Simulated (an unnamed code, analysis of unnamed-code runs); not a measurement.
# B (R-3m), nudged elastic band: H_i hop between interstitial places (q = 0)

Wanted: path and barrier of a jump of H in B (R-3m) at charge 0. The case: H_i hop between interstitial places, in a cell of 96 host atoms with 1 H put in.

Calculated with the unnamed code; plane-wave PAW DFT, PBEsol; nudged elastic band between two relaxed defect structures; PAW set soft_1.

## (1) The structure

The cell holds 97 atoms: 96 B and 1 H. Its edges and angles: a = 10.057 Å, b = 10.057 Å, c = 10.057 Å, α = 58.0°, β = 58.0°, γ = 58.0°. It derives from B (space group R-3m). Nearest the centre at fractional (0.208, 0.279, 0.279): H97 at 0.70 Å, B10 at 1.81 Å, B12 at 2.16 Å, B11 at 2.16 Å, B7 at 2.16 Å, B8 at 2.16 Å, B26 at 2.18 Å, B13 at 2.18 Å.

The cell's shortest repeat is 9.8 Å.

## (2) Relaxation of the start point, charge 0

A barrier is counted from a minimum, so both ends are relaxed first. Small random displacements break the symmetry of the ideal sites, so that the defect can distort if it gains by it. The cell holds an odd number of electrons, so the run is spin-polarised with the moment held at 1 μB.

Input file q0_M1.start/input.yaml:

```yaml
crystal:
  lattice:
    - [4.87628785, 2.8153261, 8.33286617]
    - [-4.87628785, 2.8153261, 8.33286617]
    - [0.0, -5.63065221, 8.33286617]
  atoms:
    - { symbol: B, position: [0.00530857, 0.32691151, 0.00530857] }
    - { symbol: B, position: [0.00530857, 0.00530857, 0.32691151] }
[... 1 atom line left out ...]
    - { symbol: B, position: [0.17308849, 0.49469143, 0.49469143] }
    - { symbol: B, position: [0.49469143, 0.17308849, 0.49469143] }
    - { symbol: B, position: [0.49469143, 0.49469143, 0.17308849] }
    - { symbol: B, position: [0.11079417, 0.31490406, 0.11079417] }
    - { symbol: B, position: [0.11079417, 0.11079417, 0.31490406] }
    - { symbol: B, position: [0.31490406, 0.11079417, 0.11079417] }
    - { symbol: B, position: [0.18509594, 0.38920583, 0.38920583] }
    - { symbol: B, position: [0.38920583, 0.18509594, 0.38920583] }
    - { symbol: B, position: [0.38920583, 0.38920583, 0.18509594] }
    - { symbol: B, position: [0.00530857, 0.32691151, 0.50530857] }
[... 1 atom line left out ...]
    - { symbol: B, position: [0.32691151, 0.00530857, 0.50530857] }
    - { symbol: B, position: [0.17308849, 0.49469143, 0.99469143] }
    - { symbol: B, position: [0.49469143, 0.17308849, 0.99469143] }
[... 1 atom line left out ...]
    - { symbol: B, position: [0.11079417, 0.31490406, 0.61079417] }
[... 1 atom line left out ...]
    - { symbol: B, position: [0.31490406, 0.11079417, 0.61079417] }
    - { symbol: B, position: [0.18509594, 0.38920583, 0.88920583] }
    - { symbol: B, position: [0.38920583, 0.18509594, 0.88920583] }
[... 2 atom lines left out ...]
    - { symbol: B, position: [0.00530857, 0.50530857, 0.32691151] }
    - { symbol: B, position: [0.32691151, 0.50530857, 0.00530857] }
    - { symbol: B, position: [0.17308849, 0.99469143, 0.49469143] }
[... 1 atom line left out ...]
    - { symbol: B, position: [0.49469143, 0.99469143, 0.17308849] }
[... 1 atom line left out ...]
    - { symbol: B, position: [0.11079417, 0.61079417, 0.31490406] }
    - { symbol: B, position: [0.31490406, 0.61079417, 0.11079417] }
    - { symbol: B, position: [0.18509594, 0.88920583, 0.38920583] }
[... 1 atom line left out ...]
    - { symbol: B, position: [0.38920583, 0.88920583, 0.18509594] }
[... 12 atom lines left out ...]
    - { symbol: B, position: [0.50530857, 0.32691151, 0.00530857] }
    - { symbol: B, position: [0.50530857, 0.00530857, 0.32691151] }
[... 2 atom lines left out ...]
    - { symbol: B, position: [0.99469143, 0.17308849, 0.49469143] }
    - { symbol: B, position: [0.99469143, 0.49469143, 0.17308849] }
    - { symbol: B, position: [0.61079417, 0.31490406, 0.11079417] }
    - { symbol: B, position: [0.61079417, 0.11079417, 0.31490406] }
[... 2 atom lines left out ...]
    - { symbol: B, position: [0.88920583, 0.18509594, 0.38920583] }
    - { symbol: B, position: [0.88920583, 0.38920583, 0.18509594] }
[... 8 atom lines left out ...]
    - { symbol: B, position: [0.81490406, 0.11079417, 0.61079417] }
[... 2 atom lines left out ...]
    - { symbol: B, position: [0.88920583, 0.38920583, 0.68509594] }
[... 8 atom lines left out ...]
    - { symbol: B, position: [0.81490406, 0.61079417, 0.11079417] }
[... 1 atom line left out ...]
    - { symbol: B, position: [0.88920583, 0.68509594, 0.38920583] }
[... 1 atom line left out ...]
    - { symbol: B, position: [0.50530857, 0.82691151, 0.50530857] }
    - { symbol: B, position: [0.50530857, 0.50530857, 0.82691151] }
    - { symbol: B, position: [0.82691151, 0.50530857, 0.50530857] }
[... 1 atom line left out ...]
    - { symbol: B, position: [0.99469143, 0.67308849, 0.99469143] }
    - { symbol: B, position: [0.99469143, 0.99469143, 0.67308849] }
[... 6 atom lines left out ...]
    - { symbol: H, position: [0.207548, 0.207548, 0.350706] }
basis:
  ecutwfc: 420
  xc_grid: 2
hamiltonian:
  xc: pbesol
  pseudopotentials: { kind: paw, paw: { folder: soft_1 }, xc_functional: pbe }
kpoints:
  mp_grid: { grid: [1, 1, 1], shift: [0.25, 0.25, 0.25] }
magnetization:
  spin_polarized: true
  initial_magnetization: 1
  spin_locking: { lock_magnetization: hard }
scf:
  occupations: { method: fixed }
  max_iter: 120
output:
  forces: true
relax:
  f_tol: 0.02
  max_steps: 70
  random_displacement: { amplitude: 0.03, seed: 839 }
```

Launch:

```sh
dft run input.yaml --threads 4 --pin off --max-ram 8478MiB --backend cpu --events-out ev --progress --plain --runs-dir out
```

Numbers of over 12 decimals in the logs are rounded to 6 here.

Output:

```text
[... repeated set-up lines and file paths are left out, and long positions are rounded to six places ...]
The last accepted step is kept in <dir> (removed where the run ends without a failure and the disk answers)
Engine: dft, aarch64-unknown-linux-gnu
Pseudopotentials: kind: paw
Pseudopotential: B, paw, valence charge 3, recommended cutoff 420 eV (normal), soft_1/B.paw
Pseudopotential: H, paw, valence charge 1, recommended cutoff 420 eV (normal), soft_1/H.paw
Functional definition: PBEsol
  exchange = pbesol_x
  correlation = pbesol_c
Crystal: 97 atoms, lattice volume = 686.379 Å³
Basis set: ecut = 420 eV, 13449 PW (Γ), exchange–correlation on 144×144×144 points (8 copies of the dense FFT grid, shifted against one another)
Bands: 242, of which v1, the nominal top of the filled ones, is band 145 counted from 1 (144 counted from 0)
Symmetry: 1 space group operations
k-points: 1
Non-local potential: B, projectors of the file, l = 0: 2, l = 1: 2, l = 2: 1
Non-local potential: H, projectors of the file, l = 0: 2, l = 1: 1
PAW form: soft (Blöchl's): semilocal exchange-correlation on the pseudo side does not see the compensation charge
PAW frozen core: B, regenerated for the run's functional, and the local potential with it (the file was generated under x = pbe(κ = 0.804, μ = 0.219515), c = pbe(β = 0.066725))
PAW one-centre angular grid: B, 110 points (default); XC on 64 Gauss nodes
PAW one-centre angular grid: H, 110 points (default); XC on 64 Gauss nodes
Starting moments: Σ|m| = 1 μB on 97 of 97 sites
Initial wavefunctions: pseudopotential atomic-orbital guess
Functional: x = pbesol(κ = 0.804, μ = 0.123457), c = pbesol(β = 0.046)
SCF iter   1: F=—  HF=-14702.108353 eV  |F-HF|=—  |Δ(HF+E_count)|=         —  Δρ=4.80e-2 (↑4.73e-2 ↓4.80e-2)  dr2=9.58e1  dr2_m=2.61e-2  M=1.000 μB ∫|m|=1.000 μB  β_m=0.30  ethr=3.10e-3  ⟨swp⟩=5.0  Hψ=1988  notcnv=0  defer=186
preconditioner: auto → Resta (q_TF=auto, 2.362 Å⁻¹)  ε∞=4.4  [insulator: Δε(μ)=0.240 eV  Ē_g=12.996 eV  n_scr=168 (ndim 8)  ℏωp=24.1 eV  f_vac=0.000  ε∞_Penn≈4.4]
spin=Collinear: Resta preconditioning applied to the charge; magnetization (m = ρ↑ − ρ↓) channel mixes plain (no charge-response kernel on spin).
SCF iter   2: F=—  HF=-14684.289196 eV  |F-HF|=—  |Δ(HF+E_count)|=    1.78e1  Δρ=3.38e-2 (↑3.34e-2 ↓3.38e-2)  dr2=4.57e1  dr2_m=3.85e-2  M=1.000 μB ∫|m|=1.005 μB  β_m=0.64  ethr=3.10e-3  ⟨swp⟩=2.0  Hψ=706  notcnv=0  defer=182
SCF iter   3: F=—  HF=-14667.793025 eV  |F-HF|=—  |Δ(HF+E_count)|=    1.65e1  Δρ=4.15e-3 (↑4.15e-3 ↓4.08e-3)  dr2=7.22e-1  dr2_m=1.06e-3  M=1.000 μB ∫|m|=1.117 μB  β_m=0.75  ethr=3.10e-3  ⟨swp⟩=3.0  Hψ=613  notcnv=0  defer=187
SCF iter   4: F=—  HF=-14667.650228 eV  |F-HF|=—  |Δ(HF+E_count)|=   1.43e-1  Δρ=1.51e-3 (↑1.51e-3 ↓1.25e-3)  dr2=1.18e-1  dr2_m=8.39e-4  M=1.000 μB ∫|m|=1.089 μB  β_m=0.77  ethr=2.50e-4  ⟨swp⟩=2.0  Hψ=750  notcnv=0  defer=183
SCF iter   5: F=—  HF=-14667.649387 eV  |F-HF|=—  |Δ(HF+E_count)|=   8.42e-4  Δρ=4.66e-4 (↑4.66e-4 ↓4.59e-4)  dr2=8.51e-3  dr2_m=4.49e-5  M=1.000 μB ∫|m|=1.091 μB  β_m=0.86  ethr=4.07e-5  ⟨swp⟩=2.5  Hψ=452  notcnv=0  defer=191
SCF iter   6: F=—  HF=-14667.653658 eV  |F-HF|=—  |Δ(HF+E_count)|=   4.27e-3  Δρ=1.42e-4 (↑1.42e-4 ↓1.32e-4)  dr2=1.08e-3  dr2_m=2.00e-6  M=1.000 μB ∫|m|=1.094 μB  β_m=0.89  ethr=2.95e-6  ⟨swp⟩=2.0  Hψ=721  notcnv=0  defer=191
SCF iter   7: F=—  HF=-14667.654051 eV  |F-HF|=—  |Δ(HF+E_count)|=   3.93e-4  Δρ=4.50e-5 (↑4.50e-5 ↓4.31e-5)  dr2=1.27e-4  dr2_m=1.39e-7  M=1.000 μB ∫|m|=1.095 μB  β_m=0.92  ethr=3.74e-7  ⟨swp⟩=2.0  Hψ=512  notcnv=0  defer=191
SCF iter   8: F=—  HF=-14667.654102 eV  |F-HF|=—  |Δ(HF+E_count)|=   5.17e-5  Δρ=1.33e-5 (↑1.33e-5 ↓1.32e-5)  dr2=1.39e-5  dr2_m=2.00e-8  M=1.000 μB ∫|m|=1.095 μB  β_m=0.94  ethr=4.39e-8  ⟨swp⟩=2.0  Hψ=512  notcnv=0  defer=191
SCF iter   9: F=-14667.654104 eV  HF=-14667.654105 eV  |F-HF|=7.88e-7  |Δ(HF+E_count)|=   2.61e-6  Δρ=4.48e-6 (↑4.43e-6 ↓4.48e-6)  dr2=1.49e-6  dr2_m=2.16e-9  M=1.000 μB ∫|m|=1.095 μB  ethr=3.46e-9  ⟨swp⟩=3.0  Hψ=1044  notcnv=0
SCF 1 converged in 9 iterations: F = -14667.654104 eV  dr2 = 1.49e-6
  greatest PAW one-centre occupation: 0.555 electrons in one spin orbital (limit 2), on the B atom at site 49 (counted from 0), in its partial waves of l = 0
relax step   1: F+E_penalty+E_count = -14667.65410428 eV  Δ(F+E_penalty+E_count) = +0.000e0 eV  max|allowed force component| = 1.039e0 eV/Å  Δτ_max = 0.0000 Å  (9 SCF iters, dr2 threshold 1.00e-5 eV, accepted)
[... the SCF cycles and remarks between the steps are left out from here to the last step ...]
relax step   2: F+E_penalty+E_count = -14668.28082088 eV  Δ(F+E_penalty+E_count) = -6.267e-1 eV  max|allowed force component| = 5.548e-1 eV/Å  Δτ_max = 0.0488 Å  (5 SCF iters, dr2 threshold 6.75e-5 eV, accepted)
relax step   3: F+E_penalty+E_count = -14668.56256757 eV  Δ(F+E_penalty+E_count) = -2.817e-1 eV  max|allowed force component| = 1.045e-1 eV/Å  Δτ_max = 0.2000 Å  (6 SCF iters, dr2 threshold 1.92e-5 eV, accepted)
relax step   4: F+E_penalty+E_count = -14668.57343086 eV  Δ(F+E_penalty+E_count) = -1.086e-2 eV  max|allowed force component| = 1.261e-1 eV/Å  Δτ_max = 0.1405 Å  (7 SCF iters, dr2 threshold 6.83e-7 eV, accepted)
relax step   5: F+E_penalty+E_count = -14668.58806015 eV  Δ(F+E_penalty+E_count) = -1.463e-2 eV  max|allowed force component| = 1.895e-1 eV/Å  Δτ_max = 0.0930 Å  (7 SCF iters, dr2 threshold 9.93e-7 eV, accepted)
relax step   6: F+E_penalty+E_count = -14668.65491193 eV  Δ(F+E_penalty+E_count) = -6.685e-2 eV  max|allowed force component| = 4.373e-1 eV/Å  Δτ_max = 0.1970 Å  (6 SCF iters, dr2 threshold 3.59e-5 eV, accepted)
relax step   7: F+E_penalty+E_count = -14668.75665080 eV  Δ(F+E_penalty+E_count) = -1.017e-1 eV  max|allowed force component| = 2.833e-1 eV/Å  Δτ_max = 0.1955 Å  (6 SCF iters, dr2 threshold 1.00e-4 eV, accepted)
relax step   8: F+E_penalty+E_count = -14668.76176106 eV  Δ(F+E_penalty+E_count) = -5.110e-3 eV  max|allowed force component| = 9.628e-1 eV/Å  Δτ_max = 0.1093 Å  (6 SCF iters, dr2 threshold 3.37e-5 eV, accepted)
relax step   9: F+E_penalty+E_count = -14668.82211403 eV  Δ(F+E_penalty+E_count) = -6.035e-2 eV  max|allowed force component| = 1.419e-1 eV/Å  Δτ_max = 0.2000 Å  (6 SCF iters, dr2 threshold 1.00e-4 eV, accepted)
relax step  10: F+E_penalty+E_count = -14668.78927777 eV  Δ(F+E_penalty+E_count) = +3.284e-2 eV  max|allowed force component| = 5.755e-1 eV/Å  Δτ_max = 0.1689 Å  (7 SCF iters, dr2 threshold 1.26e-6 eV, rejected (line search))
relax step  11: F+E_penalty+E_count = -14668.83162367 eV  Δ(F+E_penalty+E_count) = -9.510e-3 eV  max|allowed force component| = 1.216e-1 eV/Å  Δτ_max = 0.0806 Å  (8 SCF iters, accepted)
relax step  12: F+E_penalty+E_count = -14668.83432251 eV  Δ(F+E_penalty+E_count) = -2.699e-3 eV  max|allowed force component| = 1.410e-1 eV/Å  Δτ_max = 0.0594 Å  (6 SCF iters, dr2 threshold 9.24e-7 eV, accepted)
relax step  13: F+E_penalty+E_count = -14668.82959276 eV  Δ(F+E_penalty+E_count) = +4.730e-3 eV  max|allowed force component| = 2.064e-1 eV/Å  Δτ_max = 0.0662 Å  (6 SCF iters, dr2 threshold 1.46e-5 eV, rejected (line search))
relax step  14: F+E_penalty+E_count = -14668.83619445 eV  Δ(F+E_penalty+E_count) = -1.872e-3 eV  max|allowed force component| = 3.297e-2 eV/Å  Δτ_max = 0.0323 Å  (7 SCF iters, accepted)
relax step  15: F+E_penalty+E_count = -14668.83644223 eV  Δ(F+E_penalty+E_count) = -2.478e-4 eV  max|allowed force component| = 2.397e-2 eV/Å  Δτ_max = 0.0233 Å  (7 SCF iters, accepted)
SCF iter   1: F=—  HF=-14668.836540 eV  |F-HF|=—  |Δ(HF+E_count)|=         —  Δρ=9.84e-5 (↑9.84e-5 ↓8.79e-5)  dr2=3.28e-4  dr2_m=3.32e-6  M=1.000 μB ∫|m|=1.088 μB  β_m=0.30  ethr=4.27e-7  ⟨swp⟩=2.0  Hψ=809  notcnv=0  defer=191
SCF iter   2: F=—  HF=-14668.836492 eV  |F-HF|=—  |Δ(HF+E_count)|=   4.84e-5  Δρ=6.70e-5 (↑6.70e-5 ↓5.88e-5)  dr2=1.11e-4  dr2_m=1.79e-6  M=1.000 μB ∫|m|=1.088 μB  β_m=0.54  ethr=1.13e-7  ⟨swp⟩=1.0  Hψ=500  notcnv=0  defer=180
SCF iter   3: F=—  HF=-14668.836460 eV  |F-HF|=—  |Δ(HF+E_count)|=   3.16e-5  Δρ=1.42e-5 (↑1.42e-5 ↓1.13e-5)  dr2=2.90e-6  dr2_m=1.26e-7  M=1.000 μB ∫|m|=1.088 μB  β_m=0.68  ethr=3.86e-8  ⟨swp⟩=2.0  Hψ=503  notcnv=0  defer=180
SCF iter   4: F=—  HF=-14668.836648 eV  |F-HF|=—  |Δ(HF+E_count)|=   1.88e-4  Δρ=1.88e-6 (↑1.88e-6 ↓1.48e-6)  dr2=8.19e-8  dr2_m=3.13e-9  M=1.000 μB ∫|m|=1.088 μB  β_m=0.78  ethr=3.46e-11  ⟨swp⟩=3.0  Hψ=1374  notcnv=0
SCF iter   5: F=-14668.836648 eV  HF=-14668.836648 eV  |F-HF|=4.34e-9  |Δ(HF+E_count)|=   5.54e-9  Δρ=5.19e-7 (↑5.19e-7 ↓4.76e-7)  dr2=1.38e-8  dr2_m=1.88e-10  M=1.000 μB ∫|m|=1.088 μB  ethr=2.84e-11  ⟨swp⟩=1.5  Hψ=1075  notcnv=0
SCF 16 converged in 5 iterations: F = -14668.836648 eV  dr2 = 1.38e-8
relax step  16: F+E_penalty+E_count = -14668.83664756 eV  Δ(F+E_penalty+E_count) = -2.053e-4 eV  max|allowed force component| = 8.242e-3 eV/Å  Δτ_max = 0.0039 Å  (5 SCF iters, accepted)
SCF converged after 5 iterations
Magnetization: 1.0000 μB (145.0000 up, 144.0000 down)
Absolute magnetization: 1.0904 μB (∫|ρ↑−ρ↓|, with the PAW one-centre terms)
Spin contamination: 0.0021 ħ² per cell (⟨S²⟩ above its minimum at these occupations)
Per-site moments (μB) at R_I (Å): [(0.00424202, 0.685984), (0.017098, 0.690439), (0.00427407, 0.686089), [... 94 left out ...]
Free energy (F): -14668.836648 eV
Harris-Foulkes:  -14668.836648 eV  (|F-HF|=4.34e-9)
Internal energy: -14668.836648 eV  (E = F + TS)
E sigma→0 (E₀):  -14668.836648 eV
Fermi energy:    9.482435 (↑ 9.482435, ↓ 9.144587) eV
--- Per-component energies (eV) ---
  E_band       = 769.706140
  E_kinetic    = 4859.962077
  E_local      = -2588.848419  (includes V_loc(G=0)·N_el)
  E_nonlocal   = 753.956117
  E_hartree    = 871.888206
  E_xc         = -3169.363667
  E_vxc        = -3746.321383  (∫ρ·V_xc dr)
  E_paw        = -7205.799633  (= ΣΔE_a)
  E_vpaw       = -252.818747  (= ΣTr[D̂ρ^β])
  E_aug_tail   = -0.000237  (compensation charges beyond the density's cutoff)
  E_ewald      = -8192.043337
  E_core_change = 1.412247  (= ΣΔE_core)
  E_smearing   = -0.000000  (= −TS)
  E_closure    = 0.000000  (closes the sum)
  Σ components = -14668.836648   (vs F -14668.836648, Δ=0.00e0)
--- Forces (eV/Å), atoms counted from 1 ---
  atom   1  B      0.00093162    -0.00094648    -0.00194698
  atom   2  B     -0.00065432     0.00110901    -0.00310044
  [... 4 atoms left out ...]
  atom   7  B      0.00138862    -0.00304823     0.00243375
  atom   8  B     -0.00003613     0.00481191     0.00824171
  [... 1 atom left out ...]
  atom  10  B      0.00045799    -0.00081648    -0.00016360
  atom  11  B      0.00020400    -0.00094007     0.00085124
  atom  12  B      0.00038943     0.00099238    -0.00014210
  atom  13  B      0.00121578    -0.00007995    -0.00722103
  [... 12 atoms left out ...]
  atom  26  B      0.00148789    -0.00442594     0.00300470
  [... 26 atoms left out ...]
  atom  53  B     -0.00013330     0.00383465     0.00528937
  atom  54  B     -0.00073005     0.00289061    -0.00642924
  [... 42 atoms left out ...]
  atom  97  H     -0.00087890    -0.00437930    -0.00486149
  max |Σ_I F_I| component: 7.05e-6 eV/Å
--- Relaxed structure (16 steps of the walk, 14 accepted, 0 SCFs on fresh bases) ---
  F+E_penalty+E_count = -14668.83664756 eV   max|allowed force component| = 8.242e-3 eV/Å
  atoms:
    - { symbol: B, position: [0.006885, 0.328053, 0.001573] }
    - { symbol: B, position: [0.007050, 0.007345, 0.327602] }
    [... 4 atoms left out ...]
    - { symbol: B, position: [0.116201, 0.316414, 0.099329] }
    - { symbol: B, position: [0.111179, 0.111415, 0.328194] }
    [... 1 atom left out ...]
    - { symbol: B, position: [0.184446, 0.387397, 0.392435] }
    - { symbol: B, position: [0.387039, 0.184777, 0.392445] }
    - { symbol: B, position: [0.389342, 0.389727, 0.184039] }
    - { symbol: B, position: [0.003188, 0.326394, 0.511247] }
    [... 12 atoms left out ...]
    - { symbol: B, position: [0.007185, 0.502830, 0.327457] }
    [... 26 atoms left out ...]
    - { symbol: B, position: [0.985976, 0.172540, 0.508418] }
    - { symbol: B, position: [0.997522, 0.491110, 0.173077] }
    [... 42 atoms left out ...]
    - { symbol: H, position: [0.192931, 0.192763, 0.300568] }
```

It took 3.1 min on 4 threads of Arm Neoverse V2, shared host; peak memory 1.9 GiB; 12 min of CPU time.

The steps of the relaxation:

| step | energy less that of the first step (eV) | largest force component (eV/Å) |
| --- | --- | --- |
| 1 | 0.0000 | 1.0391 |
| 2 | -0.6267 | 0.5548 |
| 3 | -0.9085 | 0.1045 |
| 4 | -0.9193 | 0.1261 |
| 5 | -0.9340 | 0.1895 |
| 6 | -1.0008 | 0.4373 |
| 7 | -1.1025 | 0.2833 |
| 8 | -1.1077 | 0.9628 |
| 9 | -1.1680 | 0.1419 |
| 10 | -1.1352 | 0.5755 |
| 11 | -1.1775 | 0.1216 |
| 12 | -1.1802 | 0.1410 |
| 13 | -1.1755 | 0.2064 |
| 14 | -1.1821 | 0.0330 |
| 15 | -1.1823 | 0.0240 |
| 16 | -1.1825 | 0.0082 |

Relaxation steps 10, 13 were tried and not accepted.

The atoms that moved most (Å, from the sites as typed, ahead of the random displacement, the mean shift of all atoms taken out):

```
atom      dx      dy      dz  length
 H97   0.002   0.202  -0.663   0.693
  B8   0.001  -0.070   0.119   0.138
 B28   0.038  -0.102   0.037   0.115
 B53  -0.038  -0.101   0.037   0.114
  B7   0.021   0.086  -0.038   0.096
  B9  -0.021   0.085  -0.038   0.096
 B22  -0.036   0.061  -0.015   0.072
 B23   0.036   0.060  -0.014   0.072
```

Neighbours of H97 at the end:

```csv
atom,distance (Å)
B8,1.285
B28,2.031
B53,2.032
B9,2.048
B7,2.052
B15,2.437
B13,2.440
B11,2.517
B10,2.520
```

Among the atoms that came to bonding distance: B8–H97 1.29 Å (from 1.94).

This step gave:

```
free energy                                                                                       : -14668.8366 eV
total moment                                                                                      : 1 μB
integral of the absolute spin density                                                             : 1.090 μB
spin contamination                                                                                : 0.002130
r.m.s. move of the farther half of the atoms                                                      : 0.02028 Å
largest move from the ideal geometry of this structure, a common shift of the far atoms taken out : 0.6992 Å
```

The relaxation gained 1.183 eV and ended with a largest force component of 0.0082 eV/Å.

[end of part 1 of 5]

[Logs are printed without paths, hosts, clocks, repeated set-up lines and the standing remarks that a program may print on its own settings, such as how far it seeks lower states.]

[Hosts, paths, dates, database ids (printed as entryN), source tags and the programs' standing remarks are cut or masked in the printed files.]
